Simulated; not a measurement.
# The hydrogen interstitial H_i (bond centre, by Br) in LiBr (Fm-3m) at charge +1

One charge state (+1) of a hydrogen interstitial in LiBr (Fm-3m), run in a cell of 64 host atoms with 1 H put in.

Calculated with an electronic-structure code; plane-wave PAW DFT, PBE; relaxation and single points of a defect supercell at fixed charge in a uniform background.

### Step 1. The structure

The cell holds 65 atoms: 32 Li, 32 Br and 1 H. Its edges and angles: a = 11.018 Å, b = 11.018 Å, c = 11.018 Å, α = 90.0°, β = 90.0°, γ = 90.0°. It derives from LiBr (space group Fm-3m). Nearest the centre at fractional (0.375, 0.500, 0.500): H65 at 0.00 Å, Br31 at 1.38 Å, Li57 at 1.38 Å, Li27 at 3.08 Å, Li28 at 3.08 Å, Li19 at 3.08 Å, Br61 at 3.08 Å, Br62 at 3.08 Å. The cell carries charge +1.

Structure file:

```xyz
65
Lattice="11.0178 0.0000 0.0000 0.0000 11.0178 0.0000 0.0000 0.0000 11.0178" Properties=species:S:1:pos:R:3 pbc="T T T"
Li    0.0000    0.0000    0.0000
Li    0.0000    2.7544    2.7544
Li    2.7544    0.0000    2.7544
Li    2.7544    2.7544    0.0000
Br    0.0000    0.0000    2.7544
Br    0.0000    2.7544    0.0000
Br    2.7544    0.0000    0.0000
Br    2.7544    2.7544    2.7544
Li    0.0000    0.0000    5.5089
Li    0.0000    2.7544    8.2633
Li    2.7544    0.0000    8.2633
Li    2.7544    2.7544    5.5089
Br    0.0000    0.0000    8.2633
Br    0.0000    2.7544    5.5089
Br    2.7544    0.0000    5.5089
Br    2.7544    2.7544    8.2633
Li    0.0000    5.5089    0.0000
Li    0.0000    8.2633    2.7544
Li    2.7544    5.5089    2.7544
Li    2.7544    8.2633    0.0000
Br    0.0000    5.5089    2.7544
Br    0.0000    8.2633    0.0000
Br    2.7544    5.5089    0.0000
Br    2.7544    8.2633    2.7544
Li    0.0000    5.5089    5.5089
Li    0.0000    8.2633    8.2633
Li    2.7544    5.5089    8.2633
Li    2.7544    8.2633    5.5089
Br    0.0000    5.5089    8.2633
Br    0.0000    8.2633    5.5089
Br    2.7544    5.5089    5.5089
Br    2.7544    8.2633    8.2633
Li    5.5089    0.0000    0.0000
Li    5.5089    2.7544    2.7544
Li    8.2633    0.0000    2.7544
Li    8.2633    2.7544    0.0000
Br    5.5089    0.0000    2.7544
Br    5.5089    2.7544    0.0000
Br    8.2633    0.0000    0.0000
Br    8.2633    2.7544    2.7544
Li    5.5089    0.0000    5.5089
Li    5.5089    2.7544    8.2633
Li    8.2633    0.0000    8.2633
Li    8.2633    2.7544    5.5089
Br    5.5089    0.0000    8.2633
Br    5.5089    2.7544    5.5089
Br    8.2633    0.0000    5.5089
Br    8.2633    2.7544    8.2633
Li    5.5089    5.5089    0.0000
Li    5.5089    8.2633    2.7544
Li    8.2633    5.5089    2.7544
Li    8.2633    8.2633    0.0000
Br    5.5089    5.5089    2.7544
Br    5.5089    8.2633    0.0000
Br    8.2633    5.5089    0.0000
Br    8.2633    8.2633    2.7544
Li    5.5089    5.5089    5.5089
Li    5.5089    8.2633    8.2633
Li    8.2633    5.5089    8.2633
Li    8.2633    8.2633    5.5089
Br    5.5089    5.5089    8.2633
Br    5.5089    8.2633    5.5089
Br    8.2633    5.5089    5.5089
Br    8.2633    8.2633    8.2633
H     4.1317    5.5089    5.5089
```

The host's dielectric constants go in as inputs: 3.56 for the electrons alone, 12.63 with the ions, from a response run on this crystal (DFPT, PBEsol) at that run's own cell.

The cell's shortest repeat is 11.0 Å.

### Step 2. Relaxing the atoms, PBE

Each atom starts 0.05 Å or so off its site in a random direction: a symmetric start keeps its symmetry, and would miss off-centre moves and Jahn–Teller distortions. Forces are taken at the zone centre alone. The cell holds 1 electron fewer than the neutral one, with a uniform background that keeps it neutral on the whole.

File qp1.relax_smeared/input.yaml:

```yaml
crystal:
  lattice:
    - [5.50888044, 0.0, 0.0]
    - [0.0, 5.50888044, 0.0]
    - [0.0, 0.0, 5.50888044]
  atoms:
    - { symbol: Li, position: [0.0, 0.0, 0.0] }
    - { symbol: Li, position: [0.0, 0.5, 0.5] }
    - { symbol: Li, position: [0.5, 0.0, 0.5] }
    - { symbol: Li, position: [0.5, 0.5, 0.0] }
    - { symbol: Br, position: [0.0, 0.0, 0.5] }
    - { symbol: Br, position: [0.0, 0.5, 0.0] }
    - { symbol: Br, position: [0.5, 0.0, 0.0] }
    - { symbol: Br, position: [0.5, 0.5, 0.5] }
  supercell: [2, 2, 2]
  defects: [{ interstitial: { symbol: H, position: [0.375, 0.5, 0.5] } }]
total_charge: 1
basis:
  ecutwfc: 420
  xc_grid: 2
hamiltonian:
  xc: pbe
kpoints:
  mp_grid: { grid: [1, 1, 1] }
scf:
  occupations: { method: fermi_dirac, width: 0.01 }
  max_iter: 100
output:
  forces: true
  charged_corrections: { epsilon: 3.56, static_epsilon: 12.63 }
relax:
  f_tol: 0.01
  max_steps: 80
  random_displacement: { amplitude: 0.05, seed: 7 }
checkpoint:
  write: "../qp1.relax_smeared.run"
  compress: false
  write_wavefunctions: true
  write_every: 100000
```

On the command line:

```
> dft run input.yaml --threads 4 --pin off --max-ram 7536MiB --backend cpu --events-out ev --progress --plain --runs-dir out
```

Numbers of over 12 decimals in the logs are rounded to 6 here.

Log:

```text
[... repeated set-up lines and file paths are left out, and long positions are rounded to six places ...]
Engine: dft, x86_64-unknown-linux-gnu
Pseudopotentials: kind: paw
Pseudopotential: Li, paw, valence charge 3, recommended cutoff 420 eV (normal), Li.paw
Pseudopotential: Br, paw, valence charge 7, recommended cutoff 420 eV (normal), Br.paw
Pseudopotential: H, paw, valence charge 1, recommended cutoff 420 eV (normal), H.paw
Functional definition: PBE
  parameter kappa = 0.804
  parameter beta = 0.066725
  exchange = pbe_x(kappa = kappa, mu = beta*pi^2/3)
  correlation = pbe_c(beta = beta)
Crystal: 65 atoms, lattice volume = 1337.458 Å³
Basis set: ecut = 420 eV, 26001 PW (Γ), exchange–correlation on 150×150×150 points (8 copies of the dense FFT grid, shifted against one another)
Bands: 225, of which v1, the nominal top of the filled ones, is band 160 counted from 1 (159 counted from 0)
Symmetry: 1 space group operations
k-points: 1
Non-local potential: Li, projectors of the file, l = 0: 3, l = 1: 2, l = 2: 1
Non-local potential: Br, projectors of the file, l = 0: 2, l = 1: 2, l = 2: 2
Non-local potential: H, projectors of the file, l = 0: 2, l = 1: 1
PAW form: soft (Blöchl's): semilocal exchange-correlation on the pseudo side does not see the compensation charge
PAW one-centre angular grid: Li, 110 points (default); XC on 64 Gauss nodes
PAW one-centre angular grid: Br, 110 points (default); XC on 64 Gauss nodes
PAW one-centre angular grid: H, 110 points (default); XC on 64 Gauss nodes
Initial density: superposition of atomic densities (neutral atoms scaled as one to the charged cell's electrons: chi_scale 0, normalization atom), corrected by the library's trained network
Initial wavefunctions: pseudopotential atomic-orbital guess
Functional: x = pbe(κ = 0.804, μ = 0.219515), c = pbe(β = 0.066725)
SCF iter   1: F=—  HF=-95726.694460 eV  |F-HF|=—  |Δ(HF+E_count)|=         —  Δρ=3.29e-3  dr2=4.55e-1  ethr=1.77e-3  ⟨swp⟩=8.0  Hψ=1081  notcnv=0  defer=53
preconditioner: auto → Resta (q_TF=auto, 2.150 Å⁻¹)  ε∞=2.9  [insulator: Δε(μ)=3.106 eV  Ē_g=11.925 eV  σ=0.010 eV  W_gap=1.00  n_scr=250 (ndim 8)  ℏωp=16.2 eV  f_vac=0.000  D(μ)=0.00/eV (n_scr^D=0)  ε∞_Penn≈2.9]
SCF iter   2: F=—  HF=-95726.562030 eV  |F-HF|=—  |Δ(HF+E_count)|=   1.32e-1  Δρ=1.63e-3  dr2=9.57e-2  ethr=1.42e-4  ⟨swp⟩=3.0  Hψ=399  notcnv=0  defer=59
SCF iter   3: F=—  HF=-95726.526243 eV  |F-HF|=—  |Δ(HF+E_count)|=   3.58e-2  Δρ=4.76e-4  dr2=5.50e-3  ethr=2.99e-5  ⟨swp⟩=4.0  Hψ=435  notcnv=0  defer=59
SCF iter   4: F=—  HF=-95726.525536 eV  |F-HF|=—  |Δ(HF+E_count)|=   7.07e-4  Δρ=1.13e-4  dr2=2.93e-4  ethr=1.72e-6  ⟨swp⟩=4.0  Hψ=434  notcnv=0  defer=59
SCF iter   5: F=—  HF=-95726.524278 eV  |F-HF|=—  |Δ(HF+E_count)|=   1.26e-3  Δρ=2.99e-5  dr2=1.59e-5  ethr=9.14e-8  ⟨swp⟩=2.0  Hψ=391  notcnv=0  defer=59
SCF iter   6: F=-95726.524285 eV  HF=-95726.524285 eV  |F-HF|=4.44e-7  |Δ(HF+E_count)|=   6.92e-6  Δρ=7.07e-6  dr2=8.17e-7  ethr=7.81e-10  ⟨swp⟩=6.0  Hψ=681  notcnv=0
SCF 1 converged in 6 iterations: F = -95726.524285 eV  dr2 = 8.17e-7
  greatest PAW one-centre occupation: 1.000 electrons in one spin orbital (limit 2), on the Li atom at site 41 (counted from 0), in its partial waves of l = 0
relax step   1: F+E_penalty+E_count = -95726.52428537 eV  Δ(F+E_penalty+E_count) = +0.000e0 eV  max|allowed force component| = 3.310e0 eV/Å  Δτ_max = 0.0000 Å  (6 SCF iters, dr2 threshold 2.50e-6 eV, accepted)
[... the SCF cycles and remarks between the steps are left out from here to the last step ...]
relax step   2: F+E_penalty+E_count = -95727.57941661 eV  Δ(F+E_penalty+E_count) = -1.055e0 eV  max|allowed force component| = 1.924e0 eV/Å  Δτ_max = 0.1901 Å  (4 SCF iters, dr2 threshold 1.00e-4 eV, accepted)
relax step   3: F+E_penalty+E_count = -95728.01200465 eV  Δ(F+E_penalty+E_count) = -4.326e-1 eV  max|allowed force component| = 6.503e-1 eV/Å  Δτ_max = 0.1954 Å  (4 SCF iters, dr2 threshold 1.00e-4 eV, accepted)
relax step   4: F+E_penalty+E_count = -95728.13587894 eV  Δ(F+E_penalty+E_count) = -1.239e-1 eV  max|allowed force component| = 5.169e-1 eV/Å  Δτ_max = 0.2000 Å  (4 SCF iters, dr2 threshold 4.83e-5 eV, accepted)
relax step   5: F+E_penalty+E_count = -95728.21974062 eV  Δ(F+E_penalty+E_count) = -8.386e-2 eV  max|allowed force component| = 7.137e-1 eV/Å  Δτ_max = 0.1952 Å  (4 SCF iters, dr2 threshold 3.05e-5 eV, accepted)
relax step   6: F+E_penalty+E_count = -95728.30249466 eV  Δ(F+E_penalty+E_count) = -8.275e-2 eV  max|allowed force component| = 5.177e-1 eV/Å  Δτ_max = 0.1929 Å  (4 SCF iters, dr2 threshold 1.00e-4 eV, accepted)
relax step   7: F+E_penalty+E_count = -95728.37303459 eV  Δ(F+E_penalty+E_count) = -7.054e-2 eV  max|allowed force component| = 3.001e-1 eV/Å  Δτ_max = 0.1966 Å  (4 SCF iters, dr2 threshold 1.00e-4 eV, accepted)
relax step   8: F+E_penalty+E_count = -95728.44023378 eV  Δ(F+E_penalty+E_count) = -6.720e-2 eV  max|allowed force component| = 1.953e-1 eV/Å  Δτ_max = 0.1921 Å  (4 SCF iters, dr2 threshold 3.03e-5 eV, accepted)
relax step   9: F+E_penalty+E_count = -95728.50855549 eV  Δ(F+E_penalty+E_count) = -6.832e-2 eV  max|allowed force component| = 1.890e-1 eV/Å  Δτ_max = 0.2000 Å  (5 SCF iters, dr2 threshold 1.28e-5 eV, accepted)
relax step  10: F+E_penalty+E_count = -95728.56410295 eV  Δ(F+E_penalty+E_count) = -5.555e-2 eV  max|allowed force component| = 1.313e-1 eV/Å  Δτ_max = 0.1950 Å  (5 SCF iters, dr2 threshold 1.51e-5 eV, accepted)
relax step  11: F+E_penalty+E_count = -95728.58909952 eV  Δ(F+E_penalty+E_count) = -2.500e-2 eV  max|allowed force component| = 7.392e-2 eV/Å  Δτ_max = 0.2000 Å  (5 SCF iters, dr2 threshold 8.31e-6 eV, accepted)
relax step  12: F+E_penalty+E_count = -95728.59153557 eV  Δ(F+E_penalty+E_count) = -2.436e-3 eV  max|allowed force component| = 1.843e-2 eV/Å  Δτ_max = 0.0521 Å  (5 SCF iters, dr2 threshold 1.73e-6 eV, accepted)
SCF iter   1: F=—  HF=-95728.592668 eV  |F-HF|=—  |Δ(HF+E_count)|=         —  Δρ=2.58e-4  dr2=7.37e-4  ethr=3.60e-6  ⟨swp⟩=6.0  Hψ=702  notcnv=0  defer=56
SCF iter   2: F=—  HF=-95728.592608 eV  |F-HF|=—  |Δ(HF+E_count)|=   6.03e-5  Δρ=1.36e-4  dr2=1.77e-4  ethr=2.30e-7  ⟨swp⟩=1.0  Hψ=259  notcnv=0  defer=56
SCF iter   3: F=—  HF=-95728.592597 eV  |F-HF|=—  |Δ(HF+E_count)|=   1.07e-5  Δρ=1.78e-5  dr2=5.56e-6  ethr=5.53e-8  ⟨swp⟩=2.0  Hψ=312  notcnv=0  defer=56
SCF iter   4: F=—  HF=-95728.591882 eV  |F-HF|=—  |Δ(HF+E_count)|=   7.15e-4  Δρ=1.01e-5  dr2=2.20e-6  ethr=1.74e-9  ⟨swp⟩=3.0  Hψ=339  notcnv=0  defer=56
SCF iter   5: F=—  HF=-95728.591884 eV  |F-HF|=—  |Δ(HF+E_count)|=   1.35e-6  Δρ=4.39e-6  dr2=3.14e-7  ethr=6.86e-10  ⟨swp⟩=2.0  Hψ=264  notcnv=0  defer=56
SCF iter   6: F=-95728.591884 eV  HF=-95728.591884 eV  |F-HF|=6.78e-9  |Δ(HF+E_count)|=   3.60e-7  Δρ=7.27e-7  dr2=1.79e-8  ethr=3.13e-11  ⟨swp⟩=4.0  Hψ=676  notcnv=0
SCF 13 converged in 6 iterations: F = -95728.591884 eV  dr2 = 1.79e-8
relax step  13: F+E_penalty+E_count = -95728.59188408 eV  Δ(F+E_penalty+E_count) = -3.485e-4 eV  max|allowed force component| = 1.343e-3 eV/Å  Δτ_max = 0.0145 Å  (6 SCF iters, accepted)
NSCF: frozen V_eff on 1 k-points
the band table was solved once a step of the walk had ended and its energy, with any forces and stress, was formed, with the checks that follow a solve (1183 applications of the Hamiltonian). They found nothing against the state; [...]
SCF converged after 6 iterations
Free energy (F): -95728.591884 eV
Harris-Foulkes:  -95728.591884 eV  (|F-HF|=6.78e-9)
Internal energy: -95728.591884 eV  (E = F + TS)
E sigma→0 (E₀):  -95728.591884 eV
Fermi energy:    4.293445 eV
--- Per-component energies (eV) ---
  E_band       = -3279.681140
  E_kinetic    = 4986.129834
  E_local      = -10054.369509  (includes V_loc(G=0)·N_el)
  E_nonlocal   = 1187.380546
  E_hartree    = 2584.016870
  E_xc         = -8831.507477
  E_vxc        = -3787.749982  (∫ρ·V_xc dr)
  E_paw        = -72564.162664  (= ΣΔE_a)
  E_vpaw       = -779.104882  (= ΣTr[D̂ρ^β])
  E_aug_tail   = -0.000637  (compensation charges beyond the density's cutoff)
  E_ewald      = -13036.078847
  E_smearing   = -0.000000  (= −TS)
  E_closure    = 0.000000  (closes the sum)
  E_deformation_potential = 10.544960  (in the stress; not in F)
  Σ components = -95728.591884   (vs F -95728.591884, Δ=0.00e0)
--- Forces (eV/Å), atoms counted from 1 ---
  atom   1  Li    -0.00019300    -0.00024785    -0.00004666
  atom   2  Li     0.00000443    -0.00020115    -0.00043457
  [... 9 atoms left out ...]
  atom  12  Li    -0.00091222    -0.00018297     0.00049971
  [... 6 atoms left out ...]
  atom  19  Li     0.00016715    -0.00015167     0.00005422
  [... 7 atoms left out ...]
  atom  27  Li     0.00017596    -0.00027201    -0.00058656
  [... 3 atoms left out ...]
  atom  31  Br     0.00024532    -0.00018482    -0.00009267
  [... 14 atoms left out ...]
  atom  46  Br     0.00060444    -0.00058480    -0.00007614
  [... 6 atoms left out ...]
  atom  53  Br     0.00004953     0.00006699     0.00073535
  [... 3 atoms left out ...]
  atom  57  Li     0.00002079     0.00077618     0.00085568
  [... 3 atoms left out ...]
  atom  61  Br     0.00014338     0.00015878    -0.00063663
  atom  62  Br    -0.00013470    -0.00013174    -0.00010808
  [... 2 atoms left out ...]
  atom  65  H      0.00134174    -0.00124926    -0.00024145
  max |Σ_I F_I| component: 7.16e-5 eV/Å
--- Charged-cell corrections in eV (Makov–Payne, q = +1.000 e, ε = 12.630) ---
  F (periodic)     = -95728.591884  (uncorrected; the corrections below are reported, never added to it)
  E_corr1          = +0.146801  (monopole, q²α_M/2εL)
  F Makov-Payne    = -95728.445083  (F + E_corr1; no measured alignment; for a localised charge, not one spread in a band: unchecked)
  no potential alignment in this run, which stands beside a crystal: run the host's input off dft write-host-input, and read the two finished runs by dft place-levels (neither reads a slab, a wire or a sheet, whose cell leaves a vacuum)
--- Band table (eV) ---
  k-point 0: bands = ["-42.4672", "-42.4672", "-42.4253", "-42.4252", [... 217 left out ...] "10.7428", "10.7904", "10.7962", "10.8145"]
--- Relaxed structure (13 steps of the walk, 13 accepted, 0 SCFs on fresh bases) ---
  F+E_penalty+E_count = -95728.59188408 eV   max|allowed force component| = 1.343e-3 eV/Å
  atoms:
    - { symbol: Li, position: [-0.001200, -0.000147, -3.554696695789576e-5] }
    - { symbol: Li, position: [-0.001033, 0.250586, 0.245627] }
    [... 9 atoms left out ...]
    - { symbol: Li, position: [0.224985, 0.225655, 0.499709] }
    [... 6 atoms left out ...]
    - { symbol: Li, position: [0.251025, 0.500698, 0.238031] }
    [... 7 atoms left out ...]
    - { symbol: Li, position: [0.251023, 0.500722, 0.761920] }
    [... 3 atoms left out ...]
    - { symbol: Br, position: [0.264968, 0.486759, 0.499968] }
    [... 14 atoms left out ...]
    - { symbol: Br, position: [0.485094, 0.266638, 0.499969] }
    [... 6 atoms left out ...]
    - { symbol: Br, position: [0.501617, 0.502709, 0.250172] }
    [... 3 atoms left out ...]
    - { symbol: Li, position: [0.526085, 0.526756, 0.499538] }
    [... 3 atoms left out ...]
    - { symbol: Br, position: [0.501605, 0.502707, 0.749703] }
    - { symbol: Br, position: [0.500127, 0.753304, 0.499957] }
    [... 2 atoms left out ...]
    - { symbol: H, position: [0.374901, 0.376827, 0.500028] }
```

Run time: 31 s. Hardware: 4 threads of Intel Xeon 6975P-C (Granite Rapids), shared host; peak memory 1.3 GiB; 1.8 min of CPU time.

The steps of the relaxation:

| step | energy less that of the first step (eV) | largest force component (eV/Å) |
| --- | --- | --- |
| 1 | 0.0000 | 3.3098 |
| 2 | -1.0551 | 1.9240 |
| 3 | -1.4877 | 0.6503 |
| 4 | -1.6116 | 0.5169 |
| 5 | -1.6955 | 0.7137 |
| 6 | -1.7782 | 0.5177 |
| 7 | -1.8487 | 0.3001 |
| 8 | -1.9159 | 0.1953 |
| 9 | -1.9843 | 0.1890 |
| 10 | -2.0398 | 0.1313 |
| 11 | -2.0648 | 0.0739 |
| 12 | -2.0673 | 0.0184 |
| 13 | -2.0676 | 0.0013 |

The atoms that moved most (Å, from the sites as typed, ahead of the random displacement, the mean shift of all atoms taken out):

| atom | dx | dy | dz | length |
| --- | --- | --- | --- | --- |
| H65 | -0.005 | -1.351 | 0.001 | 1.351 |
| Li57 | 0.284 | 0.301 | -0.004 | 0.413 |
| Li12 | -0.279 | -0.262 | -0.003 | 0.383 |
| Br46 | -0.168 | 0.189 | 0.000 | 0.253 |
| Br31 | 0.161 | -0.140 | 0.000 | 0.213 |
| Li28 | 0.003 | 0.185 | 0.000 | 0.185 |
| Li44 | 0.166 | 0.023 | 0.000 | 0.168 |
| Li25 | -0.163 | 0.018 | 0.000 | 0.164 |

The largest force component ends at 0.0013 eV/Å, within the tolerance of 0.01 eV/Å. The energy fell by 2.07 eV, counted from the randomly displaced start.

Neighbours of H65 at the end:

| atom | distance (Å) |
| --- | --- |
| Br31 | 1.713 |
| Br46 | 1.717 |
| Li12 | 2.346 |
| Li57 | 2.346 |
| Br61 | 3.382 |
| Br16 | 3.382 |
| Br8 | 3.384 |
| Br53 | 3.384 |

Among the atoms that came to bonding distance: Br46–H65 1.72 Å (from 3.08).

(Continued in part 2 of 2.)

[Logs are printed without paths, hosts, clocks, repeated set-up lines and the standing remarks that a program may print on its own settings, such as how far it seeks lower states.]

[Hosts, paths, dates, database ids (printed as entryN), source tags and the programs' standing remarks are cut or masked in the printed files.]

[A defect's name tells the site on which it was built; relaxed atoms can leave that site.]

[For some hosts the program warned that the k-mesh of the response run may be too coarse for force constants and the static dielectric constant; such warnings are not shown here.]
